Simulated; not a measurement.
# The (100) face of CsCl-type CaCd (slab Ca2Cd3): surface electronic structure, part 2 of 2

Aim: the bands that angle-resolved photoemission would see on the (100) face of CsCl-type CaCd (slab Ca2Cd3), and the vacuum level.

DFT, PBEsol, plane-wave PAW, default files, scalar-relativistic (the session's first sound run).

So far, work function, upper face (eV): step 2 (relaxing the atoms) 3.83; step 3 (layer-resolved bands, DOS and potential) 3.77.

## 4. With spin–orbit coupling

This step: DFT, PBEsol, plane-wave PAW, default files, with spin-orbit coupling.

Spin–orbit coupling splits and shifts levels of heavy atoms, so the bands are solved again with spinors.

Input file input.yaml:

```yaml
crystal:
  lattice:
    - [3.80926031, 0.0, 0.0]
    - [0.0, 3.80926031, 0.0]
    - [0.0, 0.0, 23.61852062]
  atoms:
    - { symbol: Cd, position: [0.5, 0.5, 0.6570112567] }
    - { symbol: Ca, position: [1.0, 1.0, 0.5804338794] }
    - { symbol: Cd, position: [0.5, 0.5, 0.5] }
    - { symbol: Ca, position: [1.0, 1.0, 0.4195661206] }
    - { symbol: Cd, position: [0.5, 0.5, 0.3429887433] }
kpoints:
  mp_grid: { grid: [10, 10, 1] }
  band_path:
    path: [[0.5, 0.5, 0.0], [0.0, 0.0, 0.0], [0.5, 0.0, 0.0], [0.5, 0.5, 0.0]]
    npoints: 20
scf:
  occupations: { method: fermi_dirac, width: 0.05 }
  n_extra_bands: 20
hamiltonian:
  xc: pbesol
  pseudopotentials: { kind: paw_fr }
output:
  forces: true
  write_potential: true
  volumetric_format: []
  fatbands: true
magnetization:
  noncollinear: true
  spin_orbit: true
```

The run is started by

```bash
$ dft run input.yaml --threads 4 --pin off --max-ram 8192MiB --backend cpu --events-out ev --progress --plain --runs-dir out
```

Elapsed: 2.9 min, on 4 threads of Arm Neoverse V2, shared host; peak memory 2.9 GiB.

This step gave:

* free energy: -28147.5372 eV
* energy at zero smearing: -28147.5169 eV
* smearing term TS: 0.04052 eV
* Fermi energy: 1.688 eV
* work function, upper face: 3.786 eV
* work function, lower face: 3.786 eV

The electronic bands at the labelled points (eV, zero at the Fermi level; # counts the bands kept):

| point | #7 | #8 | #9 | #10 | #11 | #12 | #13 | #14 |
| --- | --- | --- | --- | --- | --- | --- | --- | --- |
| M | -0.57 | -0.57 | -0.18 | -0.18 | 0.05 | 0.05 | 0.06 | 0.06 |
| halfway | -0.29 | -0.29 | 0.33 | 0.33 | 0.41 | 0.41 | 1.06 | 1.06 |
| Γ | -1.49 | -1.49 | 0.21 | 0.21 | 1.35 | 1.35 | 1.47 | 1.47 |
| halfway | -0.81 | -0.81 | 0.01 | 0.01 | 0.68 | 0.68 | 0.80 | 0.80 |
| X | -2.40 | -2.40 | -1.25 | -1.25 | -0.30 | -0.30 | 0.40 | 0.40 |
| halfway | -1.65 | -1.65 | -0.65 | -0.65 | -0.22 | -0.22 | 0.37 | 0.37 |
| M | -0.57 | -0.57 | -0.18 | -0.18 | 0.05 | 0.05 | 0.06 | 0.06 |

Side by side:

| quantity | this run | base run | difference |
| --- | --- | --- | --- |
| work function, upper face (eV) | 3.7863 | 3.7654 | 0.0209 |
| work function, lower face (eV) | 3.7863 | 3.7654 | 0.0209 |

Of the bands kept, 6 cross the Fermi level on this path (spinor bands, one electron each).

## 5. Before relaxation

This step: DFT, PBEsol, plane-wave PAW, default files, scalar-relativistic.

The unrelaxed cell shows how much of the result comes from relaxation.

Input file input.yaml:

```yaml
crystal:
  lattice:
    - [3.80926031, 0.0, 0.0]
    - [0.0, 3.80926031, 0.0]
    - [0.0, 0.0, 23.61852062]
  atoms:
    - { symbol: Cd, position: [0.5, 0.5, 0.661282765] }
    - { symbol: Ca, position: [1.0, 1.0, 0.580641382] }
    - { symbol: Cd, position: [0.5, 0.5, 0.5] }
    - { symbol: Ca, position: [1.0, 1.0, 0.419358618] }
    - { symbol: Cd, position: [0.5, 0.5, 0.338717235] }
kpoints:
  mp_grid: { grid: [10, 10, 1] }
scf:
  occupations: { method: fermi_dirac, width: 0.05 }
  n_extra_bands: 10
hamiltonian:
  xc: pbesol
  pseudopotentials: { kind: paw }
output:
  forces: true
  write_potential: true
  volumetric_format: []
  efg: { contact_densities: true }
  dos:
    projected: true
    de: 0.05
    e_range: [-30, 12]
    method: { smearing: { sigma: 0.15, scheme: gaussian } }
  eigenstates:
    kpoints:
      - [0.5, 0.5, 0.0]
      - [0.475, 0.475, 0.0]
      - [0.45, 0.45, 0.0]
      - [0.425, 0.425, 0.0]
      - [0.4, 0.4, 0.0]
      - [0.375, 0.375, 0.0]
      # [... 40 more points ...]
      - [0.5, 0.42857143, 0.0]
      - [0.5, 0.46428571, 0.0]
    e_range: [-8.0, 4.0]
    unfold:
      supercell_matrix: [[1, 0, 0], [0, 1, 0], [0, 0, 1]]
      layers:
        axis: 3
        edges: [0.169359, 0.439519, 0.439619, 0.560381, 0.560481, 0.830641]
```

The job ended after 12 s (4 threads; peak memory 0.95 GiB).

Numbers from this step:

```
free energy                                    : -28139.5172 eV
energy at zero smearing                        : -28139.4937 eV
smearing term TS                               : 0.04705 eV
Fermi energy                                   : 1.750 eV
share of occupied states in no projected shell : 0.048 of the occupied states in the window
DOS at the Fermi level                         : 5.309 states/eV/cell
work function, upper face                      : 3.713 eV
work function, lower face                      : 3.713 eV
```

A(k,E), total over k along the path and E. Zero: Fermi level.

Ten even steps from '0' (0.0 eV⁻¹) to '9' (6.9 eV⁻¹), each cell a mean:
```
235776556973123455432233335422
000256565248986667655555662000
012232233642124323444566446410
434424575334443320034333200334
001014422210002222200000020110
244541442210001344201222223332
964476100011221011242011123799
555310220000000004311211232025
120000002100000121212222201331
002000000022222100010000022200
221200000000000000011012221122
102121000000000000002333212101
122121200000000000123432211221
000212122000000022121012221000
000021210222222201212210000000
000001112100000021110000000000
000000120122222102100000000000
000000002100000120000000000000
000000000022222100000000000000
000000000000000000000000000000
000000000000000000000000000000
000000000000000000000000000000
```
Columns: k along the path (Å⁻¹) from 0 to 2.82; rows upwards: E (eV) from -7.7 to 3.18.

Peaks of A(k,E) at the labelled points: for each region the eleven nearest the zero at most, each over 6 % of that point's highest, and the highest may be left out; weight and spread sum the levels within three half widths or 0.3 eV, so near peaks share levels. Peaks of the spectral function, the first 40 of 82 rows:

| point | weight on | E (eV) | A (1/eV) | weight near the peak | rms spread of levels (eV) |
| --- | --- | --- | --- | --- | --- |
| M | total | -2.76 | 6.351 | 1 | 0 |
| M | total | -2 | 6.434 | 1 | 0 |
| M | total | -0.64 | 12.76 | 2 | 0 |
| M | total | -0.26 | 6.937 | 1 | 0 |
| M | total | 0.16 | 25.5 | 4 | 0.002 |
| M | total | 1.28 | 6.535 | 1 | 0 |
| M | total | 1.6 | 6.379 | 1 | 0 |
| M | total | 3.1 | 6.594 | 1 | 0 |
| M | top | -2.76 | 1.763 | 0.277 | 0 |
| M | top | -2 | 2.89 | 0.451 | 0 |
| M | top | -0.64 | 1.246 | 0.184 | 0 |
| M | top | -0.26 | 2.38 | 0.344 | 0 |
| M | top | 0.16 | 12.38 | 1.948 | 0.002 |
| M | top | 1.28 | 2.682 | 0.415 | 0 |
| M | top | 1.6 | 1.34 | 0.203 | 0 |
| M | top | 3.1 | 2.886 | 0.443 | 0 |
| M | middle | -2.76 | 2.819 | 0.446 | 0 |
| M | middle | -2 | 0.65 | 0.097 | 0 |
| M | middle | -0.64 | 10.26 | 1.631 | 0 |
| M | middle | -0.26 | 2.175 | 0.312 | 0 |
| M | middle | 0.16 | 0.728 | 0.103 | 0.002 |
| M | middle | 1.28 | 1.166 | 0.169 | 0 |
| M | middle | 1.6 | 3.699 | 0.594 | 0 |
| M | middle | 3.1 | 0.82 | 0.113 | 0 |
| Γ | total | -6.08 | 6.361 | 1 | 0 |
| Γ | total | -5.14 | 6.22 | 1 | 0 |
| Γ | total | -4.06 | 6.28 | 1 | 0 |
| Γ | total | -1.58 | 6.185 | 1 | 0 |
| Γ | total | 0.14 | 6.285 | 1 | 0 |
| Γ | total | 1.34 | 7.27 | 2 | 0.058 |
| Γ | total | 1.44 | 7.479 | 2 | 0.058 |
| Γ | total | 2.28 | 7.877 | 4 | 0.075 |
| Γ | total | 2.44 | 19.44 | 4 | 0.075 |
| Γ | top | -6.08 | 1.526 | 0.239 | 0 |
| Γ | top | -5.14 | 2.939 | 0.474 | 0 |
| Γ | top | -4.06 | 2.163 | 0.344 | 0 |
| Γ | top | -1.58 | 2.331 | 0.377 | 0 |
| Γ | top | 0.14 | 2.605 | 0.415 | 0 |
| Γ | top | 1.34 | 2.946 | 0.827 | 0.058 |
| Γ | top | 1.44 | 3.146 | 0.827 | 0.058 |

The planar mean, electrostatic potential oscillates, so the rows of the table below give means over windows of 1.92 Å about each position, cut where the curve ends. Its maxima inside the range that stand out by 2 % of the span (Å: eV): 9.0: -2.07, 10.9: -1.79, 12.7: -1.79, 14.6: -2.07. Its minima: 8.1: -4.48, 9.9: -8.28, 11.8: -4.50, 13.7: -8.28, 15.5: -4.48.

From the Fermi level. Table of planar mean, electrostatic potential by z; means over each step:

| z (Å) | planar mean, electrostatic potential (eV) |
| --- | --- |
| 0.96 | 3.71 |
| 2.88 | 3.71 |
| 4.80 | 3.69 |
| 6.72 | 1.60 |
| 8.64 | -3.72 |
| 10.56 | -4.66 |
| 12.48 | -3.62 |
| 14.40 | -4.80 |
| 16.32 | -0.718 |
| 18.24 | 3.62 |
| 20.16 | 3.71 |
| 22.08 | 3.71 |

Levels are drawn here with a half width of 0.05 eV, so heights of A(k,E) don't compare between steps with other widths.

Side by side:

| quantity | this run | base run | difference |
| --- | --- | --- | --- |
| work function, upper face (eV) | 3.7126 | 3.7654 | -0.0528 |
| work function, lower face (eV) | 3.7126 | 3.7654 | -0.0528 |
| DOS at the Fermi level (states/eV/cell) | 5.3088 | 5.0175 | 0.291 |

One result that differs is the work function, upper face, 3.71 eV against 3.77 eV.

## 6. Maps in the surface zone

Analysers record intensity over the zone at fixed energy, so the same weights are taken on a square grid of wave vectors.

Input file input.yaml:

```yaml
crystal:
  lattice:
    - [3.80926031, 0.0, 0.0]
    - [0.0, 3.80926031, 0.0]
    - [0.0, 0.0, 23.61852062]
  atoms:
    - { symbol: Cd, position: [0.5, 0.5, 0.6570112567] }
    - { symbol: Ca, position: [1.0, 1.0, 0.5804338794] }
    - { symbol: Cd, position: [0.5, 0.5, 0.5] }
    - { symbol: Ca, position: [1.0, 1.0, 0.4195661206] }
    - { symbol: Cd, position: [0.5, 0.5, 0.3429887433] }
kpoints:
  mp_grid: { grid: [10, 10, 1] }
scf:
  occupations: { method: fermi_dirac, width: 0.05 }
  n_extra_bands: 10
hamiltonian:
  xc: pbesol
  pseudopotentials: { kind: paw }
output:
  forces: true
  write_potential: true
  volumetric_format: []
  eigenstates:
    kpoints:
      - [0.3797934, 0.3797934, 0.0]
      - [0.441814, 0.3797934, 0.0]
      - [-0.4961653, 0.3797934, 0.0]
      - [-0.4341447, 0.3797934, 0.0]
      - [-0.372124, 0.3797934, 0.0]
      - [-0.3101033, 0.3797934, 0.0]
      # [... 58 more points ...]
      - [0.0, -0.0620207, 0.0]
      - [0.0, 0.0, 0.0]
    e_range: [-3.0, 1.5]
    unfold:
      supercell_matrix: [[1, 0, 0], [0, 1, 0], [0, 0, 1]]
      layers:
        axis: 3
        edges: [0.173631, 0.439675, 0.439775, 0.560225, 0.560325, 0.826369]
```

Wall time 14 s (4 threads); peak memory 0.94 GiB; 53 s of CPU time.

Numbers from this step:

```yaml
free_energy: -28139.5325 eV
energy_at_zero_smearing: -28139.5110 eV
smearing_term_ts: 0.04286 eV
fermi_energy: 1.707 eV
work_function_upper_face: 3.765 eV
work_function_lower_face: 3.765 eV
```

A(k, E = +0.00 eV), top over kx and ky. Zero: Fermi level; centre [0, 0, 0]; axes [1, 0, 0], [0, 1, 0].

Ten even steps from '0' (0.13 eV⁻¹) to '9' (2.56 eV⁻¹):
```
457544333333333445754
568653221111122356865
789862110000011268987
568654322222223456865
456534343222343435654
432444211111112444234
321332001111100233123
321241000000000142123
310231100000001132013
310221100000001122013
310221100000001122013
310221100000001122013
310231100000001132013
321241000000000142123
321332001111100233123
432444211111112444234
456534343222343435654
568654322222223456865
789862110000011268987
568653221111122356865
457544333333333445754
```
Columns: kx (Å⁻¹) from -1.02 to 1.02; rows upwards: ky (Å⁻¹) from -1.02 to 1.02.

A(k, E = -0.50 eV), top over kx and ky. Zero: Fermi level; centre [0, 0, 0]; axes [1, 0, 0], [0, 1, 0].

Values in eV⁻¹, 12 rows by 16 columns, each cell a mean:
```
0.553 0.536 0.550 0.515 0.495 0.500 0.568 0.635 0.635 0.568 0.500 0.495 0.515 0.550 0.536 0.553
0.502 0.620 0.609 0.515 0.748 0.594 0.366 0.330 0.330 0.366 0.594 0.748 0.515 0.609 0.620 0.502
0.529 0.535 0.530 0.495 0.429 0.455 0.551 0.695 0.695 0.551 0.455 0.429 0.495 0.530 0.535 0.529
0.431 0.776 0.733 0.346 0.304 0.514 0.541 0.498 0.498 0.541 0.514 0.304 0.346 0.733 0.776 0.431
0.531 0.420 0.465 0.489 0.593 0.308 0.123 0.098 0.098 0.123 0.308 0.593 0.489 0.465 0.420 0.531
0.737 0.326 0.315 0.797 0.580 0.168 0.089 0.085 0.085 0.089 0.168 0.580 0.797 0.315 0.326 0.737
0.737 0.326 0.315 0.797 0.580 0.168 0.089 0.085 0.085 0.089 0.168 0.580 0.797 0.315 0.326 0.737
0.531 0.420 0.465 0.489 0.593 0.308 0.123 0.098 0.098 0.123 0.308 0.593 0.489 0.465 0.420 0.531
0.431 0.776 0.733 0.346 0.304 0.514 0.541 0.498 0.498 0.541 0.514 0.304 0.346 0.733 0.776 0.431
0.529 0.535 0.530 0.495 0.429 0.455 0.551 0.695 0.695 0.551 0.455 0.429 0.495 0.530 0.535 0.529
0.502 0.620 0.609 0.515 0.748 0.594 0.366 0.330 0.330 0.366 0.594 0.748 0.515 0.609 0.620 0.502
0.553 0.536 0.550 0.515 0.495 0.500 0.568 0.635 0.635 0.568 0.500 0.495 0.515 0.550 0.536 0.553
```
Columns: kx (Å⁻¹) from -1.02 to 1.02; rows upwards: ky (Å⁻¹) from -1.02 to 1.02.

Levels are drawn here with a half width of 0.2 eV, so heights of A(k,E) don't compare between steps with other widths.

In the map at +0.00 eV the intensity peaks 1.16 Å⁻¹ from the map's centre (the map runs past the first zone), and 53 % of the points pass 30 % of that peak; the grid step of 0.10 Å⁻¹ is coarse against sharp contours.

## 7. Spin texture

This step: DFT, PBEsol, plane-wave PAW, default files, with spin-orbit coupling.

Spinor states on a small grid round the zone centre. With an inversion centre and no moments every level is a pair of opposite spins, so no net spin is expected.

Input file input.yaml:

```yaml
crystal:
  lattice:
    - [3.80926031, 0.0, 0.0]
    - [0.0, 3.80926031, 0.0]
    - [0.0, 0.0, 23.61852062]
  atoms:
    - { symbol: Cd, position: [0.5, 0.5, 0.6570112567] }
    - { symbol: Ca, position: [1.0, 1.0, 0.5804338794] }
    - { symbol: Cd, position: [0.5, 0.5, 0.5] }
    - { symbol: Ca, position: [1.0, 1.0, 0.4195661206] }
    - { symbol: Cd, position: [0.5, 0.5, 0.3429887433] }
kpoints:
  mp_grid: { grid: [10, 10, 1] }
  band_path:
    path:
      - [-0.0909394, -0.0909394, 0.0]
      - [-0.0682045, -0.0909394, 0.0]
      - [-0.0454697, -0.0909394, 0.0]
      - [-0.0227348, -0.0909394, 0.0]
      - [0.0, -0.0909394, 0.0]
      - [0.0227348, -0.0909394, 0.0]
      # [... 73 more points ...]
      - [0.0682045, 0.0909394, 0.0]
      - [0.0909394, 0.0909394, 0.0]
    npoints: 1
scf:
  occupations: { method: fermi_dirac, width: 0.05 }
  n_extra_bands: 20
hamiltonian:
  xc: pbesol
  pseudopotentials: { kind: paw_fr }
output:
  forces: true
  write_potential: true
  volumetric_format: []
  fatbands: true
magnetization:
  noncollinear: true
  spin_orbit: true
```

The job ended after 3.8 min (4 threads; peak memory 3.3 GiB; 15 min of CPU time).

Numbers from this step:

```yaml
free_energy: -28147.5372 eV
energy_at_zero_smearing: -28147.5169 eV
smearing_term_ts: 0.04052 eV
fermi_energy: 1.688 eV
work_function_upper_face: 3.786 eV
work_function_lower_face: 3.786 eV
```

The spin that the program lists for each member of a degenerate pair is arbitrary, and the pair's sum vanishes, so no texture is drawn.

## 8. Other settings

This step: DFT, PBEsol, plane-wave PAW, default files, scalar-relativistic; changed: scf.occupations.method = "cold", scf.occupations.width = 0.01, scf.mixing.algorithm = "broyden", scf.mixing.beta = 0.5, scf.mixing.ndim = 8.

Some settings are changed to see whether the read-outs move.

Input file input.yaml:

```yaml
crystal:
  lattice:
    - [3.80926031, 0.0, 0.0]
    - [0.0, 3.80926031, 0.0]
    - [0.0, 0.0, 23.61852062]
  atoms:
    - { symbol: Cd, position: [0.5, 0.5, 0.6570112567] }
    - { symbol: Ca, position: [1.0, 1.0, 0.5804338794] }
    - { symbol: Cd, position: [0.5, 0.5, 0.5] }
    - { symbol: Ca, position: [1.0, 1.0, 0.4195661206] }
    - { symbol: Cd, position: [0.5, 0.5, 0.3429887433] }
kpoints:
  mp_grid: { grid: [10, 10, 1] }
scf:
  occupations: { method: cold, width: 0.01 }
  n_extra_bands: 10
  mixing: { algorithm: broyden, beta: 0.5, ndim: 8 }
hamiltonian:
  xc: pbesol
  pseudopotentials: { kind: paw }
output:
  forces: true
  write_potential: true
  volumetric_format: []
  dos:
    projected: true
    de: 0.05
    e_range: [-30, 12]
    method: { smearing: { sigma: 0.15, scheme: gaussian } }
```

Wall time 5.1 s (4 threads); peak memory 0.86 GiB; 19 s of CPU time.

This step gave:

```yaml
free_energy: -28139.5105 eV
fermi_energy: 1.731 eV
share_of_occupied_states_in_no_projected_shell: 0.0496 of the occupied states in the window
dos_at_the_fermi_level: 5.185 states/eV/cell
work_function_upper_face: 3.736 eV
work_function_lower_face: 3.736 eV
```

The two runs compared:

| quantity | this run | base run | difference |
| --- | --- | --- | --- |
| work function, upper face (eV) | 3.7362 | 3.7654 | -0.0292 |
| work function, lower face (eV) | 3.7362 | 3.7654 | -0.0292 |
| DOS at the Fermi level (states/eV/cell) | 5.1847 | 5.0175 | 0.167 |

The work function move by 0.03 eV at most against the base run, so this change doesn't matter for them.

## 9. Results

```json
{
  "work function": "3.77 eV",
  "states held at the top": "0.12 eV at M (49 % on each face); 0.12 eV at M (49 % on each face); -1.26 eV at X (48 % on each face)",
  "Cd 4d centre of the filled part above −10 eV, from the plotted curve, layer 1": "-8.67 eV",
  "Cd 4d centre of the filled part above −10 eV, from the plotted curve, layer 3": "-8.57 eV"
}
```

The Fermi level of the (100) face of CsCl-type CaCd (slab Ca2Cd3) lies 3.77 eV below the vacuum. 3 levels of weight over 0.3 between −3.0 and 3.0 eV at the labelled points keep to the outer layers (over 36 % in the top region, under 6 % in the middle), as surface states do (in so thin a slab a quantum-well level with a node in the middle can look the same); of these the nearest to the zero is at 0.12 eV (M), an empty state that only inverse or two-photon photoemission would see. At 21.2 eV the valence spectrum has its highest listed peak within 10.8 eV at 8.7 eV (Cd 4d). At 1486.7 eV the valence spectrum has its highest listed peak within 13 eV at 8.7 eV (Cd 4d). The shell named is the one with most of the intensity, cross sections included, not always the one with most states there. In the main run, from 1486.7 eV towards hard X-rays the Cd 5s share grows by 13 points, as its cross section falls more slowly with photon energy than those of the shells it gains on. With spin-orbit coupling on, the work function moves from 3.77 to 3.79 eV. With the starting positions, the work function moves from 3.77 to 3.71 eV. The structure comes from a computed Materials Project entry, not from a measurement. Semilocal functionals put filled localised shells such as Cd 4d too near the top of the filled states. Small or evenly spaced maxima in the DOS and spectra can be ripples of the k-mesh or the slab's few quantum-well levels. The slab's own atoms span 7.4 Å, so bulk bands appear as a few quantum-well levels, and states of the two faces can mix.

[Logs are printed without paths, hosts, clocks, repeated set-up lines and the standing remarks that a program may print on its own settings, such as how far it seeks lower states.]

[Hosts, paths, dates, database ids (printed as entryN), source tags and the programs' standing remarks are cut or masked in the printed files.]

[Maps of the electrostatic potential energy from the program leave out the sawtooth potential of an applied field or a dipole correction, so their vacuum need not be flat; work functions include it.]
